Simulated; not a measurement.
# Settings and their price: amorphous Si (132 atoms)

Density of this cell: 2.26 g/cm³. The cell holds 132 atoms: 132 Si. Cell: a = 13.966 Å, b = 13.966 Å, c = 13.966 Å, α = 90.0°, β = 90.0°, γ = 90.0°. 132 atoms (132 Si) placed at random at 2.26 g/cm³, melted at 2500 K for 20 ps at fixed volume with the modified Tersoff potential (Kumagai, Izumi, Hara and Sakai, Comput. Mater. Sci. 39, 457 (2007)). Quenched from 2500 K to 300 K at 20 K/ps and fixed volume, held 5 ps. The starting density is a measured one.

Geometry: as built.

Reference run: Kohn-Sham DFT, PBE, PAW (set soft_2), plane waves, cutoff 420 eV, Γ point, gaussian smearing of 0.025 eV.

```
r.m.s. force component                           : 0.4785 eV/Å
pressure                                         : -0.4468 GPa
spacing of highest filled and lowest empty level : 0.0747 eV
SCF cycles                                       : 10
time                                             : 58 s on 4 threads of Arm Neoverse V1, shared host
```

Variants, in no order:
A. rPW86 exchange with PBE correlation+rVV10
B. functional r2SCAN (500 eV)
C. cutoff 500 eV
D. JTH PAW set (390 eV)
E. support functions low

**Question.** Rank the variants by how far their forces lie from the reference's, least first.

C, E, D, A, B.

```csv
variant,"Δ force, r.m.s. (meV/Å)",share of r.m.s. force (%)
C. cutoff 500 eV,0.065,0.0136
E. support functions low,0.344,0.0718
D. JTH PAW set (390 eV),4.94,1.03
A. rPW86 exchange with PBE correlation+rVV10,40.0,8.36
B. functional r2SCAN (500 eV),65.9,13.8
```

[Logs are printed without paths, hosts, clocks, repeated set-up lines and the standing remarks that a program may print on its own settings, such as how far it seeks lower states.]

[Hosts, paths, dates, database ids (printed as entryN), source tags and the programs' standing remarks are cut or masked in the printed files.]
